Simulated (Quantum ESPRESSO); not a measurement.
# Projected density of states of magnetic VO2, part 2 of 2

Where do the states of the two spins of VO2 lie?

Quantum ESPRESSO 7.5; LDA with U = 2.56 eV on V d (ortho-atomic projectors); plane waves with GBRV 1.5 LDA potentials, no spin-orbit coupling.

So far, absolute magnetization (μB): step 2 (ground-state run) 2.86.

The database entry behind the starting cell differs from later determinations by our own check (a about 0.6 % short), so it need not match the best structure at ambient conditions.

### 3. Projected density of states

Level of this step: LDA with U = 2.56 eV on V d (ortho-atomic projectors); plane waves with GBRV 1.5 LDA potentials, no spin-orbit coupling, projections on orthogonalised atomic orbitals (Quantum ESPRESSO).

Contents of projwfc.in:

```
&PROJWFC
  prefix = 'pwscf'
  outdir = './tmp'
  filpdos = 'pdos'
  ngauss = 0
  degauss = 0.01
  DeltaE = 0.05
  Emin = 1.62
  Emax = 15.62
/
```

Launch:

```console
OMP_NUM_THREADS=1 mpirun -n 2 projwfc.x -nk 2 -in projwfc.in > projwfc.out
```

The log of the run:

```text
[banner, memory and clock lines left out]
Program PROJWFC v.7.5 starts

     [... lines left out ...]
     IMPORTANT: XC functional enforced from input :
     Exchange-correlation= PZ
                           (   1   1   0   0   0   0   0)
     Any further DFT definition will be discarded
     Please, verify this is what you really want

     G-vector sticks info

     Check: negative core charge=   -0.000004

     negative rho (up, down):  4.499E-04 2.177E-03

     Gaussian broadening (read from input): ngauss,degauss=   0    0.010000

     Calling projwave ....

  Problem Sizes
  natomwfc =           36
  nbnd     =           41
  nkstot   =          150
  npwx     =         1715
  nkb      =           88

     Atomic states used for projection
     (read from pseudopotential files):

     state #   1: atom   1 (V  ), wfc  1 (l=0 m= 1)
     state #   2: atom   1 (V  ), wfc  2 (l=1 m= 1)
     state #   3: atom   1 (V  ), wfc  2 (l=1 m= 2)
     state #   4: atom   1 (V  ), wfc  2 (l=1 m= 3)
     state #   5: atom   1 (V  ), wfc  3 (l=0 m= 1)
     state #   6: atom   1 (V  ), wfc  4 (l=2 m= 1)
     state #   7: atom   1 (V  ), wfc  4 (l=2 m= 2)
     state #   8: atom   1 (V  ), wfc  4 (l=2 m= 3)
     state #   9: atom   1 (V  ), wfc  4 (l=2 m= 4)
     state #  10: atom   1 (V  ), wfc  4 (l=2 m= 5)
     state #  11: atom   2 (V  ), wfc  1 (l=0 m= 1)
     state #  12: atom   2 (V  ), wfc  2 (l=1 m= 1)
     state #  13: atom   2 (V  ), wfc  2 (l=1 m= 2)
     state #  14: atom   2 (V  ), wfc  2 (l=1 m= 3)
     state #  15: atom   2 (V  ), wfc  3 (l=0 m= 1)
     state #  16: atom   2 (V  ), wfc  4 (l=2 m= 1)
     state #  17: atom   2 (V  ), wfc  4 (l=2 m= 2)
     state #  18: atom   2 (V  ), wfc  4 (l=2 m= 3)
     state #  19: atom   2 (V  ), wfc  4 (l=2 m= 4)
     state #  20: atom   2 (V  ), wfc  4 (l=2 m= 5)
     state #  21: atom   3 (O  ), wfc  1 (l=0 m= 1)
     state #  22: atom   3 (O  ), wfc  2 (l=1 m= 1)
     state #  23: atom   3 (O  ), wfc  2 (l=1 m= 2)
     state #  24: atom   3 (O  ), wfc  2 (l=1 m= 3)
     state #  25: atom   4 (O  ), wfc  1 (l=0 m= 1)
     state #  26: atom   4 (O  ), wfc  2 (l=1 m= 1)
     state #  27: atom   4 (O  ), wfc  2 (l=1 m= 2)
     state #  28: atom   4 (O  ), wfc  2 (l=1 m= 3)
     state #  29: atom   5 (O  ), wfc  1 (l=0 m= 1)
     state #  30: atom   5 (O  ), wfc  2 (l=1 m= 1)
     state #  31: atom   5 (O  ), wfc  2 (l=1 m= 2)
     state #  32: atom   5 (O  ), wfc  2 (l=1 m= 3)
     state #  33: atom   6 (O  ), wfc  1 (l=0 m= 1)
     state #  34: atom   6 (O  ), wfc  2 (l=1 m= 1)
     state #  35: atom   6 (O  ), wfc  2 (l=1 m= 2)
     state #  36: atom   6 (O  ), wfc  2 (l=1 m= 3)

 [... projections of the bands left out ...]

Lowdin Charges:

     Atom #   1: total charge =  11.6463, s =  2.4042, p =  5.9926, d =  3.2495,
                 spin up      =   6.4437, s =  1.2081,
                 spin up      =   6.4437, p =  2.9960, pz=  0.9983, px=  0.9989, py=  0.9989,
                 spin up      =   6.4437, d =  2.2395, dz2=  0.5275, dxz=  0.3590, dyz=  0.3590, dx2-y2=  0.5274, dxy=  0.4667,
                 spin down    =   5.2026, s =  1.1961,
                 spin down    =   5.2026, p =  2.9966, pz=  0.9986, px=  0.9990, py=  0.9990,
                 spin down    =   5.2026, d =  1.0100, dz2=  0.1694, dxz=  0.2315, dyz=  0.2315, dx2-y2=  0.1460, dxy=  0.2317,
                 polarization =   1.2410, s =  0.0120, p = -0.0005, d =  1.2295,
     Atom #   2: total charge =  11.6463, s =  2.4042, p =  5.9926, d =  3.2495,
                 spin up      =   6.4437, s =  1.2081,
                 spin up      =   6.4437, p =  2.9960, pz=  0.9983, px=  0.9989, py=  0.9989,
                 spin up      =   6.4437, d =  2.2395, dz2=  0.5275, dxz=  0.3590, dyz=  0.3590, dx2-y2=  0.5274, dxy=  0.4667,
                 spin down    =   5.2026, s =  1.1961,
                 spin down    =   5.2026, p =  2.9966, pz=  0.9986, px=  0.9990, py=  0.9990,
                 spin down    =   5.2026, d =  1.0100, dz2=  0.1694, dxz=  0.2315, dyz=  0.2315, dx2-y2=  0.1460, dxy=  0.2317,
                 polarization =   1.2410, s =  0.0120, p = -0.0005, d =  1.2295,
     Atom #   3: total charge =   6.6379, s =  1.7667, p =  4.8713, d =  0.0000,
                 spin up      =   3.2565, s =  0.8825,
                 spin up      =   3.2565, p =  2.3740, pz=  0.7986, px=  0.7877, py=  0.7877,
                 spin up      =   3.2565, d =  0.0000, dz2=  0.0000, dxz=  0.0000, dyz=  0.0000, dx2-y2=  0.0000, dxy=  0.0000,
                 spin down    =   3.3815, s =  0.8842,
                 spin down    =   3.3815, p =  2.4973, pz=  0.8306, px=  0.8333, py=  0.8333,
                 spin down    =   3.3815, d =  0.0000, dz2=  0.0000, dxz=  0.0000, dyz=  0.0000, dx2-y2=  0.0000, dxy=  0.0000,
                 polarization =  -0.1250, s = -0.0018, p = -0.1233, d =  0.0000,
     Atom #   4: total charge =   6.6379, s =  1.7667, p =  4.8713, d =  0.0000,
                 spin up      =   3.2565, s =  0.8825,
                 spin up      =   3.2565, p =  2.3740, pz=  0.7986, px=  0.7877, py=  0.7877,
                 spin up      =   3.2565, d =  0.0000, dz2=  0.0000, dxz=  0.0000, dyz=  0.0000, dx2-y2=  0.0000, dxy=  0.0000,
                 spin down    =   3.3815, s =  0.8842,
                 spin down    =   3.3815, p =  2.4973, pz=  0.8306, px=  0.8333, py=  0.8333,
                 spin down    =   3.3815, d =  0.0000, dz2=  0.0000, dxz=  0.0000, dyz=  0.0000, dx2-y2=  0.0000, dxy=  0.0000,
                 polarization =  -0.1250, s = -0.0018, p = -0.1233, d =  0.0000,
     Atom #   5: total charge =   6.6379, s =  1.7667, p =  4.8713, d =  0.0000,
                 spin up      =   3.2565, s =  0.8825,
                 spin up      =   3.2565, p =  2.3740, pz=  0.7986, px=  0.7877, py=  0.7877,
                 spin up      =   3.2565, d =  0.0000, dz2=  0.0000, dxz=  0.0000, dyz=  0.0000, dx2-y2=  0.0000, dxy=  0.0000,
                 spin down    =   3.3815, s =  0.8842,
                 spin down    =   3.3815, p =  2.4973, pz=  0.8306, px=  0.8333, py=  0.8333,
                 spin down    =   3.3815, d =  0.0000, dz2=  0.0000, dxz=  0.0000, dyz=  0.0000, dx2-y2=  0.0000, dxy=  0.0000,
                 polarization =  -0.1250, s = -0.0018, p = -0.1233, d =  0.0000,
     Atom #   6: total charge =   6.6379, s =  1.7667, p =  4.8713, d =  0.0000,
                 spin up      =   3.2565, s =  0.8825,
                 spin up      =   3.2565, p =  2.3740, pz=  0.7986, px=  0.7877, py=  0.7877,
                 spin up      =   3.2565, d =  0.0000, dz2=  0.0000, dxz=  0.0000, dyz=  0.0000, dx2-y2=  0.0000, dxy=  0.0000,
                 spin down    =   3.3815, s =  0.8842,
                 spin down    =   3.3815, p =  2.4973, pz=  0.8306, px=  0.8333, py=  0.8333,
                 spin down    =   3.3815, d =  0.0000, dz2=  0.0000, dxz=  0.0000, dyz=  0.0000, dx2-y2=  0.0000, dxy=  0.0000,
                 polarization =  -0.1250, s = -0.0018, p = -0.1233, d =  0.0000,
     Spilling Parameter:   0.0031
```

It took 2.8 s on 2 MPI ranks of Intel Xeon Platinum 8488C (Sapphire Rapids), shared host; peak memory 0.13 GiB; 5.9 s of CPU time.

The density of states has structure finer than the step of the table below, so its rows give means over 0.5 eV, whole bins alone (the curve runs from -9.00 to 5.05 eV). Peaks (eV: height): up -6.25: 3.34, -3.35: 2.97, 0.05: 4.59, 4.25: 2.91; down -5.95: 3.45, 1.65: 4.05, 2.45: 4.54, 4.95: 3.07; V1 d up 0.05: 1.93, 1.30: 0.76, 2.85: 0.545, 4.25: 0.869; V1 d down -5.95: 0.348, 1.65: 1.81, 2.45: 1.95, 4.95: 0.993; O3 p up -6.25: 0.594, -3.90: 0.544, -3.35: 0.591, -2.30: 0.463.

Gaussian broadening of 0.136 eV on the SCF mesh. The density of states by energy, zero at the Fermi level; means over each step; values in states/eV/cell:

```
energy (eV)      up     down  V1 d up  V1 d down  O3 p up  O3 p down
       -8.5       0        0        0          0        0          0
       -8.0  0.0132        0  0.00163          0  0.00216          0
       -7.5   0.427   0.0346   0.0616    0.00291   0.0681    0.00630
       -7.0    1.29    0.633    0.186     0.0679    0.213      0.112
       -6.5    2.56     2.20    0.334      0.214    0.447      0.413
       -6.0    2.73     3.11    0.375      0.312    0.475      0.595
       -5.5    2.05     2.23    0.322      0.278    0.339      0.403
       -5.0    1.89     2.18    0.213      0.235    0.346      0.411
       -4.5    2.15     2.19    0.199      0.153    0.417      0.449
       -4.0    2.56     2.56    0.209      0.130    0.513      0.553
       -3.5    2.56     2.40    0.243      0.126    0.502      0.522
       -3.0    2.22     2.63    0.215      0.146    0.437      0.573
       -2.5    1.92     2.44    0.139     0.0804    0.403      0.562
       -2.0    1.28     1.19   0.0605     0.0217    0.285      0.283
       -1.5   0.347    0.209   0.0209    0.00270   0.0756     0.0505
       -1.0   0.339  0.00117    0.148     2.0e-5  0.00943     2.9e-4
       -0.5    1.92        0    0.781          0   0.0809          0
        0.0    3.81        0     1.56          0    0.159          0
        0.5    2.29   2.6e-4    0.874     1.3e-4    0.127          0
        1.0    2.06    0.697    0.679      0.330    0.161    0.00732
        1.5    1.54     3.48    0.481       1.58    0.133     0.0646
        2.0   0.108     2.91   0.0370       1.24  0.00565     0.0912
        2.5   0.877     3.81    0.316       1.59   0.0286      0.137
        3.0    1.43     1.05    0.483      0.400   0.0719     0.0547
        3.5    1.21     1.17    0.385      0.439   0.0802     0.0365
        4.0    1.75     1.54    0.534      0.551    0.140     0.0677
        4.5    2.05     1.55    0.601      0.522    0.192     0.0926
```

### 4. Summary of results

| Item | Value |
| --- | --- |
| state | ferromagnetic |
| largest moment in a sphere | 0.914 μB |

**Reading.** The most distinct maxima of the density of states (up) lie at -6.25, -3.35, 0.05, 1.30 and 4.25 eV, the highest at 0.0488 eV. These are Kohn–Sham states without spin–orbit coupling, on the mesh of the self-consistent run. Energies are free energies at an electronic temperature of 1160 K, which lowers moments and differences where the moments are itinerant. The smearing term is large for its width, so states at the Fermi level are partly filled: at this level the cell is a metal or has a gap of a few widths at most.

[Logs and program files are shortened in this print: banners, set-up blocks, solver, clock and traceback lines can be left out without a mark of their own.]

[Logs are printed without paths, hosts, clocks, repeated set-up lines and the standing remarks that a program may print on its own settings, such as how far it seeks lower states.]

[Hosts, paths, dates, database ids (printed as entryN), source tags and the programs' standing remarks are cut or masked in the printed files.]

[Where a cell is said to come from a database of computed structures, the database is the Materials Project.]
